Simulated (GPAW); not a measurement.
Computed Ti K edges (GPAW, LDA, full core hole (charged cell), supercells with 5.1 to 5.6 Å between holes, Gaussian full width 0.94 eV up to 4 eV, rising linearly to 3.5 eV at 25 eV) of these absorbers are given in random order:
A. TiZnO3 (R3c): 3 O at 1.87 Å and 3 O at 2.16 Å (distorted octahedral, site symmetry 3)
B. TiZnO3 (R-3): 3 O at 1.89 Å and 3 O at 2.11 Å (distorted octahedral, site symmetry 3)

Energy from 4948.6 eV of photon energy (total-energy differences plus the lowest empty eigenvalue of the charged cell, less 22.7 eV, the free-atom term for the hole's spin); mean of 1 over the first 20 eV. In the free atom LDA prices this hole about 13 eV below PBE, which is itself good to a few eV.

```tsv
E (eV)	spectrum 1	spectrum 2
-2.0	0.00	0.00
-1.5	0.00	0.00
-1.0	0.00	0.00
-0.5	0.03	0.01
0.0	0.11	0.06
0.5	0.07	0.06
1.0	0.04	0.10
1.5	0.18	0.38
2.0	0.45	0.54
2.5	0.45	0.42
3.0	0.20	0.24
3.5	0.08	0.10
4.0	0.15	0.17
4.5	0.17	0.35
5.0	0.14	0.31
5.5	0.18	0.15
6.0	0.23	0.06
6.5	0.16	0.03
7.0	0.12	0.05
7.5	0.19	0.14
8.0	0.32	0.26
8.5	0.42	0.34
9.0	0.49	0.34
9.5	0.53	0.33
10.0	0.54	0.34
10.5	0.55	0.37
11.0	0.62	0.42
11.5	0.76	0.55
12.0	1.00	0.82
12.5	1.37	1.24
13.0	1.78	1.69
13.5	2.07	2.03
14.0	2.17	2.20
14.5	2.11	2.20
15.0	1.96	2.10
15.5	1.79	2.00
16.0	1.69	2.00
16.5	1.67	2.12
17.0	1.75	2.33
17.5	1.93	2.53
18.0	2.17	2.62
18.5	2.44	2.56
19.0	2.67	2.39
19.5	2.77	2.13
20.0	2.69	1.86
20.5	2.48	1.61
21.0	2.19	1.43
21.5	1.92	1.34
22.0	1.70	1.32
22.5	1.54	1.36
23.0	1.43	1.40
23.5	1.35	1.43
24.0	1.28	1.40
24.5	1.21	1.34
25.0	1.16	1.24
25.5	1.11	1.14
26.0	1.08	1.04
26.5	1.07	0.96
27.0	1.08	0.91
27.5	1.10	0.89
28.0	1.13	0.90
28.5	1.18	0.93
29.0	1.22	1.00
29.5	1.27	1.08
30.0	1.31	1.18
30.5	1.35	1.29
31.0	1.38	1.38
31.5	1.41	1.45
32.0	1.43	1.49
```

Q: Which spectrum belongs to which crystal?

Spectrum 1 is B (rising edge 4959.6 eV, maxima 0.1 eV (0.11), 2.2 eV (0.50), 5.9 eV (0.23), 14.0 eV (2.17) and 19.5 eV (2.77) above its zero). Spectrum 2 is A (rising edge 4960.3 eV, maxima 2.0 eV (0.54), 4.7 eV (0.37), 14.2 eV (2.22) and 18.1 eV (2.62) above its zero). After the best relative shift (up to 4 eV allowed) the shapes differ by 20 % r.m.s. (of the curve's own r.m.s. level). Between 0 and 30 eV on the axis shown, they part most near 20.4 eV, where TiZnO3 (R-3) is higher by 0.9. The rising edges span 0.7 eV, lowest for TiZnO3 (R-3). The computed edges of the forms differ. How much of a difference is left by the finite cells wasn't tested for these crystals.

Quadrupole 1s→3d transitions, which feed the pre-edge, are not in the dipole spectrum. Lifetime broadening is put in by hand, and intensities beyond about 20 eV depend on it. Meshes are coarse enough for small ripples in TiZnO3 (R3c) and TiZnO3 (R-3). All cells keep the holes under 6.5 Å apart, so shapes are probably not fully converged. The structures are entries of the Materials Project (computed), used as given.

Measured cost of this study's runs, whether or not they are used above (GPAW, LDA, TiZnO3, cutoff 500 eV), on shared hosts:

| run | atoms | k-mesh | spectrum's k-mesh | empty bands | core hole | hardware | wall time |
| --- | --- | --- | --- | --- | --- | --- | --- |
| SCF | 10 | 6×6×6 | – | – | – | 4 MPI ranks of Arm Neoverse V2 | 2 min |
| SCF | 30 | 4×3×3 | – | – | – | 4 MPI ranks of Arm Neoverse V2 | 5.7 min |
| core-level spectrum | 30 | 4×3×3 | 4×3×3 | 223 | FCH | 4 MPI ranks of Arm Neoverse V2 | 16 min |
| SCF | 10 | 6×6×6 | – | – | – | 4 MPI ranks of Intel Xeon 6975P-C (Granite Rapids) | 2.1 min |
| SCF | 10 | 5×5×5 | – | – | – | 4 MPI ranks of Intel Xeon 6975P-C (Granite Rapids) | 75 s |
| core-level spectrum | 10 | 5×5×5 | 6×6×6 | 76 | FCH | 4 MPI ranks of Intel Xeon 6975P-C (Granite Rapids) | 3.6 min |

[Logs are printed without paths, hosts, clocks, repeated set-up lines and the standing remarks that a program may print on its own settings, such as how far it seeks lower states.]

[Hosts, paths, dates, database ids (printed as entryN), source tags and the programs' standing remarks are cut or masked in the printed files.]
